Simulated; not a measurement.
# Magnetic state of TbCo2B2C from several starts, part 2 of 2

Wanted: the moments of TbCo2B2C and the energy of each order that was tried.

Plane-wave spin-polarised DFT; first run at PBE with U = 6 eV on Tb f; each input names its own settings.

So far, largest site moment (μB): step 2 (run 1 (ferro +++)) 5.96.

In doubt: a part-filled 4f shell, where there is one, can sit in one of many states (steps 3, 4, 5, 6), so energies may not be the lowest and differences between runs may mislead; couplings from runs with rigid moments are approximate, which bears on exchange couplings and what follows from them; derivatives with an open 4f shell can jump between states (in some of the runs), which bears on exchange couplings and what follows from them.

## Step 3: Order 2, typed as antiferro q=(0,0,1/2) +−+−+−

Level of this step: PBE with U = 6 eV on Tb f; plane-wave spin-polarised DFT, collinear, default PAW files, self-consistent single point.

Wavevectors q are in fractions of the reciprocal vectors of the first cell as typed.

Opposed moments come next; the k mesh has the same density, so that energies compare.

The shells start from the occupation matrices of the lowest run so far, in the hope that the orders share one orbital state.

The cell is doubled to 12 atoms to hold this order.

Contents of input.yaml:

```yaml
crystal:
  lattice:
    - [-1.774477, 1.774477, 5.139977]
    - [1.774477, -1.774477, 5.139977]
    - [3.548954, 3.548954, -10.279954]
  atoms:
    - { symbol: Tb, position: [0.5, 0.5, 0.0], spin: 6.0 }
    - { symbol: Tb, position: [0.5, 0.5, 0.5], spin: -6.0 }
    - { symbol: Co, position: [0.25, 0.75, 0.25], spin: 2.0 }
    - { symbol: Co, position: [0.25, 0.75, 0.75], spin: -2.0 }
    - { symbol: Co, position: [0.75, 0.25, 0.25], spin: 2.0 }
    - { symbol: Co, position: [0.75, 0.25, 0.75], spin: -2.0 }
    - { symbol: B, position: [0.146107, 0.146107, 0.0] }
    - { symbol: B, position: [0.146107, 0.146107, 0.5] }
    - { symbol: B, position: [0.853893, 0.853893, 0.0] }
    - { symbol: B, position: [0.853893, 0.853893, 0.5] }
    - { symbol: C, position: [0.0, 0.0, 0.0] }
    - { symbol: C, position: [0.0, 0.0, 0.5] }
magnetization:
  spin_polarized: true
kpoints:
  mp_grid: { grid: [14, 14, 7] }
hamiltonian:
  xc: pbe
  hubbard:
    occupation_matrices:
      a0_more:
        matrix:
          - [0.9958, 0.0, 0.0, 0.0, 0.0, 0.0, 0.0]
          - [0.0, 0.9956, 0.0, 0.0, 0.0, -0.0003, 0.0]
          - [0.0, 0.0, 0.9956, 0.0, 0.0, 0.0, 0.0003]
          - [0.0, 0.0, 0.0, 0.9969, 0.0, 0.0, 0.0]
          - [0.0, 0.0, 0.0, 0.0, 0.996, 0.0, 0.0]
          - [0.0, -0.0003, 0.0, 0.0, 0.0, 0.9957, 0.0]
          - [0.0, 0.0, 0.0003, 0.0, 0.0, 0.0, 0.9957]
      a0_less:
        matrix:
          - [0.0044, 0.0, 0.0, 0.0, 0.0, 0.0, 0.0]
          - [0.0, 0.0095, 0.0, 0.0, 0.0, 0.0051, 0.0]
          - [0.0, 0.0, 0.0095, 0.0, 0.0, 0.0, -0.0051]
          - [0.0, 0.0, 0.0, 0.9974, 0.0, 0.0, 0.0]
          - [0.0, 0.0, 0.0, 0.0, 0.0063, 0.0, 0.0]
          - [0.0, 0.0051, 0.0, 0.0, 0.0, 0.0103, 0.0]
          - [0.0, 0.0, -0.0051, 0.0, 0.0, 0.0, 0.0103]
    sites:
      - { site: 0, l: f, u_eff: 6.0, starting_ns: [{ spin: up, occupation_matrix: a0_more }, { spin: down, occupation_matrix: a0_less }] }
      - { site: 1, l: f, u_eff: 6.0, starting_ns: [{ spin: up, occupation_matrix: a0_less }, { spin: down, occupation_matrix: a0_more }] }
scf:
  occupations: { method: fermi_dirac, width: 0.1 }
  lower_state_search: "off"
checkpoint:
  write: ground.run
  compress: false
  write_wavefunctions: false
  write_every: 100000
```

Launch:

```bash
> dft run input.yaml --threads 4 --pin off --max-ram 8192MiB --backend cpu --events-out ev --progress --plain --runs-dir out
```

Numbers of over 12 decimals in the logs are rounded to 6 here.

Output:

```text
basis.fft_grid_basis auto: the FFT boxes are laid along the combinations [[1, 1, 1], [0, 1, 0], [-1, 1, 0]] of the cell's own vectors, 5.019, 5.720 and 5.019 Å long. The dense box has 36×40×36 points. Along the cell's own vectors, as sized, it would have 40×40×80, 2.47 times as many. Of the 4 symmetry operations that the crystal satisfies within crystal.symmetry.tolerance (time reversal apart; of a slab, those that k [...]
[...]
Crystal: 12 atoms, lattice volume = 129.477 Å³
Basis set: ecut = 420 eV, 2557 PW (Γ), FFT grids on a1+a2+a3, a2, −a1+a2
Bands: 88, of which v1, the nominal top of the filled ones, is band 63 counted from 1 (62 counted from 0)
Symmetry: 4 space group operations
[...]
k-points: 228 of 1372 (time reversal used)
[...]
Starting moments: Σ|m| = 20 μB on 6 of 12 sites
Starting magnetic order: antiferromagnet; a translation exchanges its spin sublattices: spin-degenerate at every k-point
[...]
SCF iter   1: F=—  HF=-41531.542805 eV  |F-HF|=—  |Δ(HF+E_count)|=         —  Δρ=1.70e-1 (↑1.70e-1 ↓1.70e-1)  dr2=9.58e1  dr2_m=1.81e1  M=0.000 μB ∫|m|=17.085 μB  β_m=0.30  ethr=3.10e-3  ⟨swp⟩=5.6  Hψ=76433  notcnv=0  defer=679
[...]
SCF iter   9: F=—  HF=-41521.798658 eV  |F-HF|=—  |Δ(HF+E_count)|=   1.95e-2  Δρ=1.68e-2 (↑1.68e-2 ↓1.68e-2)  dr2=7.93e-3  dr2_m=3.35e-1  M=0.000 μB ∫|m|=14.544 μB  β_m=0.30  ethr=1.71e-5  ⟨swp⟩=2.0  Hψ=34415  notcnv=0  defer=2023
[...]
spin-set hold released at iteration 9 (site moments contracting): the magnetisation degrees of freedom join the quasi-Newton model from the next iteration; the mixer history was flushed
SCF iter  10: F=—  HF=-41521.817198 eV  |F-HF|=—  |Δ(HF+E_count)|=   1.85e-2  Δρ=1.50e-2 (↑1.50e-2 ↓1.50e-2)  dr2=1.81e-3  dr2_m=2.68e-1  M=0.000 μB ∫|m|=14.397 μB  β_m=0.37  ethr=6.29e-6  ⟨swp⟩=2.1  Hψ=31431  notcnv=0  defer=2023
[...]
SCF iter  20: F=-41521.927256 eV  HF=-41521.927256 eV  |F-HF|=1.16e-8  |Δ(HF+E_count)|=   2.64e-8  Δρ=3.06e-6 (↑3.06e-6 ↓3.06e-6)  dr2=2.07e-8  dr2_m=6.56e-9  M=0.000 μB ∫|m|=12.242 μB  ethr=7.94e-11  ⟨swp⟩=3.1  Hψ=49451  notcnv=0
SCF 1 converged in 20 iterations: F = -41521.927256 eV  dr2 = 2.07e-8
[...]
SCF converged after 20 iterations
Magnetization: 0.0000 μB (63.0000 up, 63.0000 down)
Absolute magnetization: 12.2662 μB (∫|ρ↑−ρ↓|, with the PAW one-centre terms)
[...]
Per-site moments (μB) at R_I (Å): [(5.954670, 1.035164), (-5.954670, 1.035164), (-0.000139968, 0.854326), (0.000139968, 0.854326), (-0.000139968, 0.854326), (0.000139968, 0.854326), (-0.000846314, 0.619564), (0.000846314, 0.619564), (-0.000846314, 0.619564), (0.000846314, 0.619564), (0.000707846, 0.619564), (-0.000707846, 0.619564)]
Free energy (F): -41521.927256 eV
[...]
Internal energy: -41521.652630 eV  (E = F + TS)
E sigma→0 (E₀):  -41521.789943 eV
Entropy (-TS):   -0.274626 eV (-22.885 meV/atom)
Fermi energy:    15.427883 eV
[...]
--- Specified on-site occupations, and those of the state reported ---
  electrons in the specified blocks: 16.0380 specified, 16.0374 found
  site 0 (l=f) ↓: largest change of an orbital's occupation 0.0006; electrons 1.0477 specified, 1.0474 found; spectral distance 0.0009
  site 1 (l=f) ↑: largest change of an orbital's occupation 0.0006; electrons 1.0477 specified, 1.0474 found; spectral distance 0.0009
[...]
Occupation matrices written to <dir>
```

Elapsed: 2.6 min, on 4 threads of Arm Neoverse V2, shared host; peak memory 3.6 GiB; 10 min of CPU time.

Site moment by atom:

| atom | site moment (μB) |
| --- | --- |
| Tb1 | 5.95 |
| Tb2 | -5.95 |
| Co3 | 0.00 |
| Co4 | 0.00 |
| Co5 | 0.00 |
| Co6 | 0.00 |
| B7 | 0.00 |
| B8 | 0.00 |
| B9 | 0.00 |
| B10 | 0.00 |
| C11 | 0.00 |
| C12 | 0.00 |

The run ends antiferromagnetic, with moments up to 5.95 μB; some typed moments fell under 0.15 μB, 0.851 meV an atom above the first run in free energy.

## Step 4: Start 3: antiferro q=(0,0,1/2) +−+−−+

The density is converged from the given moments; the state reached depends on that start.

To compare like with like, the orbital state of the lowest run so far is carried over.

The cell is doubled to 12 atoms to hold this order.

input.yaml, as its differences from that of step 3:

```diff
@@ -10,4 +10,4 @@
     - { symbol: Co, position: [0.25, 0.75, 0.75], spin: -2.0 }
-    - { symbol: Co, position: [0.75, 0.25, 0.25], spin: 2.0 }
-    - { symbol: Co, position: [0.75, 0.25, 0.75], spin: -2.0 }
+    - { symbol: Co, position: [0.75, 0.25, 0.25], spin: -2.0 }
+    - { symbol: Co, position: [0.75, 0.25, 0.75], spin: 2.0 }
     - { symbol: B, position: [0.146107, 0.146107, 0.0] }
```

Output:

```text
[...]
Crystal: 12 atoms, lattice volume = 129.477 Å³
Basis set: ecut = 420 eV, 2557 PW (Γ), FFT grids on a1+a2+a3, a2, −a1+a2
Bands: 88, of which v1, the nominal top of the filled ones, is band 63 counted from 1 (62 counted from 0)
Symmetry: 4 space group operations
[...]
k-points: 400 of 1372
[...]
Starting moments: Σ|m| = 20 μB on 6 of 12 sites
[...]
Free energy (F): -41521.927256 eV
[...]
Internal energy: -41521.652634 eV  (E = F + TS)
E sigma→0 (E₀):  -41521.789945 eV
Entropy (-TS):   -0.274621 eV (-22.885 meV/atom)
Fermi energy:    15.427857 eV
[...]
--- Specified on-site occupations, and those of the state reported ---
  electrons in the specified blocks: 16.0380 specified, 16.0374 found
[...]
Occupation matrices written to <dir>
[key lines of the parts left out:]
SCF converged after 22 iterations
Magnetization: 0.0000 μB (63.0000 up, 63.0000 down)
```

It took 2.8 min on 4 threads; peak memory 6 GiB.

Site moment by atom:

| atom | site moment (μB) |
| --- | --- |
| Tb1 | 5.95 |
| Tb2 | -5.95 |
| Co3 | 0.00 |
| Co4 | 0.00 |
| Co5 | 0.00 |
| Co6 | 0.00 |
| B7 | 0.00 |
| B8 | 0.00 |
| B9 | 0.00 |
| B10 | 0.00 |
| C11 | 0.00 |
| C12 | 0.00 |

The run ends antiferromagnetic, with moments up to 5.95 μB; some typed moments fell under 0.15 μB, 0.851 meV an atom above the first run in free energy.

## Step 5: Start 4: antiferro q=(0,1/2,0) +−+−+−

A self-consistent run from these starting moments shows which magnetic state they lead to.

The shells start from the occupation matrices of the lowest run so far, in the hope that the orders share one orbital state.

The cell is doubled to 12 atoms to hold this order.

This run holds the same structure in another cell (b 5.720 → 11.440 Å, c 11.440 → 5.720 Å).

input.yaml, the sections that differ from step 4:

```yaml
crystal:
  lattice:
    - [-1.774477, 1.774477, 5.139977]
    - [3.548954, -3.548954, 10.279954]
    - [1.774477, 1.774477, -5.139977]
  atoms:
    - { symbol: Tb, position: [0.5, 0.25, 0.0], spin: 6.0 }
    - { symbol: Tb, position: [0.5, 0.75, 0.0], spin: -6.0 }
    - { symbol: Co, position: [0.25, 0.375, 0.5], spin: 2.0 }
    - { symbol: Co, position: [0.25, 0.875, 0.5], spin: -2.0 }
    - { symbol: Co, position: [0.75, 0.125, 0.5], spin: 2.0 }
    - { symbol: Co, position: [0.75, 0.625, 0.5], spin: -2.0 }
    - { symbol: B, position: [0.146107, 0.0730535, 0.0] }
    - { symbol: B, position: [0.146107, 0.5730535, 0.0] }
    - { symbol: B, position: [0.853893, 0.4269465, 0.0] }
    - { symbol: B, position: [0.853893, 0.9269465, 0.0] }
    - { symbol: C, position: [0.0, 0.0, 0.0] }
    - { symbol: C, position: [0.0, 0.5, 0.0] }
kpoints:
  mp_grid: { grid: [14, 7, 14] }
# magnetization, hamiltonian, scf, checkpoint: as in step 4
```

Output:

```text
[...]
Crystal: 12 atoms, lattice volume = 129.477 Å³
Basis set: ecut = 420 eV, 2551 PW (Γ), FFT grids on a1+a3, a2+2a3, a3
Bands: 88, of which v1, the nominal top of the filled ones, is band 63 counted from 1 (62 counted from 0)
Symmetry: 4 space group operations
[...]
k-points: 372 of 1372
[...]
Starting moments: Σ|m| = 20 μB on 6 of 12 sites
[...]
Free energy (F): -41521.934588 eV
[...]
Internal energy: -41521.659923 eV  (E = F + TS)
E sigma→0 (E₀):  -41521.797255 eV
Entropy (-TS):   -0.274665 eV (-22.889 meV/atom)
Fermi energy:    15.427713 eV
[...]
--- Specified on-site occupations, and those of the state reported ---
  electrons in the specified blocks: 16.0380 specified, 16.0367 found
[...]
Occupation matrices written to <dir>
[key lines of the parts left out:]
SCF converged after 23 iterations
Magnetization: 0.0000 μB (63.0000 up, 63.0000 down)
```

Elapsed: 2.5 min, on 4 threads; peak memory 5.6 GiB; 10 min of CPU time.

The run ends antiferromagnetic, with moments up to 5.96 μB; some typed moments fell under 0.15 μB, 0.240 meV an atom above the first run in free energy.

## Step 6: Start 5: antiferro q=(1/2,1/2,1/2) +−+−+−

The shells start from the occupation matrices of the lowest run so far, in the hope that the orders share one orbital state.

This order needs a doubled cell of 12 atoms.

This run holds the same structure in another cell (a 5.720 → 11.440 Å, b 11.440 → 10.280 Å, c 5.720 → 3.549 Å, α 143.9 → 90.0°, β 143.9 → 71.9°, γ 52.0 → 26.0°).

input.yaml, the sections that differ from step 5:

```yaml
crystal:
  lattice:
    - [-3.548954, 3.548954, 10.279954]
    - [0.0, 0.0, 10.279954]
    - [0.0, 3.548954, 0.0]
  atoms:
    - { symbol: Tb, position: [0.0, 0.5, 0.0], spin: 6.0 }
    - { symbol: Tb, position: [0.5, 0.5, 0.0], spin: -6.0 }
    - { symbol: Co, position: [0.5, 0.75, 0.5], spin: 2.0 }
    - { symbol: Co, position: [0.0, 0.75, 0.5], spin: -2.0 }
    - { symbol: Co, position: [0.0, 0.25, 0.5], spin: 2.0 }
    - { symbol: Co, position: [0.5, 0.25, 0.5], spin: -2.0 }
    - { symbol: B, position: [0.0, 0.146107, 0.0] }
    - { symbol: B, position: [0.5, 0.146107, 0.0] }
    - { symbol: B, position: [0.0, 0.853893, 0.0] }
    - { symbol: B, position: [0.5, 0.853893, 0.0] }
    - { symbol: C, position: [0.0, 0.0, 0.0] }
    - { symbol: C, position: [0.5, 0.0, 0.0] }
kpoints:
  mp_grid: { grid: [7, 14, 14] }
# magnetization, hamiltonian, scf, checkpoint: as in step 5
```

Output:

```text
[...]
Crystal: 12 atoms, lattice volume = 129.477 Å³
Basis set: ecut = 420 eV, 2535 PW (Γ), FFT grids on a1−a2−a3, a2, a3
Bands: 88, of which v1, the nominal top of the filled ones, is band 63 counted from 1 (62 counted from 0)
Symmetry: 8 space group operations
[...]
k-points: 144 of 1372 (time reversal used)
[...]
Free energy (F): -41521.930063 eV
[...]
Internal energy: -41521.655018 eV  (E = F + TS)
E sigma→0 (E₀):  -41521.792541 eV
Entropy (-TS):   -0.275045 eV (-22.920 meV/atom)
Fermi energy:    15.428127 eV
[...]
--- Specified on-site occupations, and those of the state reported ---
  electrons in the specified blocks: 16.0380 specified, 16.0375 found
[...]
Occupation matrices written to <dir>
[key lines of the parts left out:]
SCF converged after 22 iterations
Magnetization: 0.0000 μB (63.0000 up, 63.0000 down)
```

The job ended after 1.9 min (4 threads; peak memory 2.5 GiB).

The run ends antiferromagnetic, with moments up to 5.96 μB; some typed moments fell under 0.15 μB, 0.617 meV an atom above the first run in free energy.

## Step 7: Order 6, typed as antiferro q=(0,1/2,0) +−+−−+

To compare like with like, the orbital state of the lowest run so far is carried over.

This order needs a doubled cell of 12 atoms.

input.yaml, the sections that differ from step 6:

```yaml
crystal:
  lattice:
    - [-1.774477, 1.774477, 5.139977]
    - [3.548954, -3.548954, 10.279954]
    - [1.774477, 1.774477, -5.139977]
  atoms:
    - { symbol: Tb, position: [0.5, 0.25, 0.0], spin: 6.0 }
    - { symbol: Tb, position: [0.5, 0.75, 0.0], spin: -6.0 }
    - { symbol: Co, position: [0.25, 0.375, 0.5], spin: 2.0 }
    - { symbol: Co, position: [0.25, 0.875, 0.5], spin: -2.0 }
    - { symbol: Co, position: [0.75, 0.125, 0.5], spin: -2.0 }
    - { symbol: Co, position: [0.75, 0.625, 0.5], spin: 2.0 }
    - { symbol: B, position: [0.146107, 0.0730535, 0.0] }
    - { symbol: B, position: [0.146107, 0.5730535, 0.0] }
    - { symbol: B, position: [0.853893, 0.4269465, 0.0] }
    - { symbol: B, position: [0.853893, 0.9269465, 0.0] }
    - { symbol: C, position: [0.0, 0.0, 0.0] }
    - { symbol: C, position: [0.0, 0.5, 0.0] }
kpoints:
  mp_grid: { grid: [14, 7, 14] }
# magnetization, hamiltonian, scf, checkpoint: as in step 6
```

Output:

```text
basis.fft_grid_basis auto: the FFT boxes are laid along the combinations [[1, 0, 1], [0, 1, 2], [0, 0, 1]] of the cell's own vectors, 3.549, 7.098 and 5.720 Å long. The dense box has 24×48×40 points. Along the cell's own vectors, as sized, it would have 40×80×40, 2.78 times as many. Of the 2 symmetry operations that the crystal satisfies within crystal.symmetry.tolerance (time reversal apart; of a slab, those that ke [...]
[...]
SCF iter  22: F=—  HF=-41521.934588 eV  |F-HF|=—  |Δ(HF+E_count)|=   5.03e-7  Δρ=3.51e-5 (↑3.51e-5 ↓3.51e-5)  dr2=5.07e-6  dr2_m=1.14e-7  M=0.000 μB ∫|m|=12.381 μB  β_m=0.83  ethr=7.38e-10  ⟨swp⟩=2.0  Hψ=46496  notcnv=0  defer=4047
SCF iter  23: F=—  HF=-41521.934588 eV  |F-HF|=—  |Δ(HF+E_count)|=   2.65e-7  Δρ=9.61e-6 (↑9.61e-6 ↓9.61e-6)  dr2=2.83e-7  dr2_m=1.69e-8  M=0.000 μB ∫|m|=12.382 μB  β_m=0.79  ethr=7.38e-10  ⟨swp⟩=2.0  Hψ=47117  notcnv=0  defer=4047
SCF iter  24: F=—  HF=-41521.934588 eV  |F-HF|=—  |Δ(HF+E_count)|=   3.15e-8  Δρ=7.15e-6 (↑7.15e-6 ↓7.15e-6)  dr2=2.18e-7  dr2_m=1.33e-9  M=0.000 μB ∫|m|=12.382 μB  β_m=0.73  ethr=2.24e-10  ⟨swp⟩=2.0  Hψ=41754  notcnv=0  defer=4047
```

Wall time 4.3 min (4 threads); peak memory 5.5 GiB.

Residual by cycle:

cycle, log10 residual and a bar from the least value:
```
        1        2.0 ##############################
        3        1.0 ###########################
        5       -0.2 ######################
        7       -0.6 #####################
        9       -1.9 #################
       11       -0.2 ######################
       14       -2.1 ################
       16       -3.3 ############
       18       -4.9 ######
       20       -4.3 ########
       22       -5.3 #####
       24       -6.7
```

The run was cut off at its time limit.

After 24 cycles the residual stands at 2.2e-7.

## Step 8: The states side by side

Lowest of the starts tried; no proof of the ground state; magnetic atoms are those with over 0.25 μB in the lowest state with moments; «order kept» is no where a typed moment turned over or fell under 0.15 μB. Ranking, by row:

| typed order | final state | order kept | energy over the lowest (meV an atom) | energy (meV a magnetic atom) | largest moment (μB) | net moment (μB a cell) | atoms |
| --- | --- | --- | --- | --- | --- | --- | --- |
| ferro +++ | ferromagnetic | no | 0 | 0 | 5.962 | 5.729 | 6 |
| antiferro q=(0,1/2,0) +-+-+- | antiferromagnetic | no | 0.24 | 1.439 | 5.962 | 0 | 12 |
| antiferro q=(1/2,1/2,1/2) +-+-+- | antiferromagnetic | no | 0.617 | 3.701 | 5.956 | 0 | 12 |
| antiferro q=(0,0,1/2) +-+-+- | antiferromagnetic | no | 0.851 | 5.105 | 5.955 | 0 | 12 |
| antiferro q=(0,0,1/2) +-+--+ | antiferromagnetic | no | 0.851 | 5.105 | 5.955 | 0 | 12 |

## Step 9: Results

| Item | Value |
| --- | --- |
| lowest state found | ferromagnetic (typed ferro +++) |
| largest site moment in that state | 5.96 μB |
| net moment a cell in that state | 5.73 μB |
| next state | antiferromagnetic, 1.44 meV a magnetic atom higher |

**Reading.** Of the runs that finished, the ferromagnetic state from the start «ferro +++» lies lowest, with moments up to 5.96 μB, 1.4 meV a magnetic atom below the next, an antiferromagnetic state. The two lowest states lie so close that the mesh, the functional or spin–orbit coupling could swap them. A coupling run on the lowest state with moments reads a negative rotation (-0.66 meV a cell at q = (0.00, -0.50, 0.00) of its cell, a point of a coarse mesh), so another order, collinear or not, may lie lower; for orders in the ranking the self-consistent energies outweigh this reading. Not in the ranking, since the run did not finish: «antiferro q=(0,1/2,0) +−+−−+». These are free energies at a smearing of 0.1 eV; extrapolated to zero width the step to the next state is 2.84 meV a magnetic atom.

To bear in mind: Only free energies at a smearing of 0.1 eV are compared; with states at the Fermi level the differences shift at zero width. Only 4 distinct end states were reached, which is no proof of the ground state: further patterns and wavevectors are not in the ranking. The cell is a computed entry of a database, at its computed volume; whether it is the phase that this substance takes at low temperature was not checked, so the results belong to this structure alone. Open f shells have many stationary orbital fillings and no spin–orbit coupling acts here, so the state need not be the lowest and spin-only moments miss the orbital part.

[Logs and program files are shortened in this print: banners, set-up blocks, solver, clock and traceback lines can be left out without a mark of their own.]

[Logs are printed without paths, hosts, clocks, repeated set-up lines and the standing remarks that a program may print on its own settings, such as how far it seeks lower states.]

[Hosts, paths, dates, database ids (printed as entryN), source tags and the programs' standing remarks are cut or masked in the printed files.]

[Where a cell is said to come from a database of computed structures, the database is the Materials Project.]
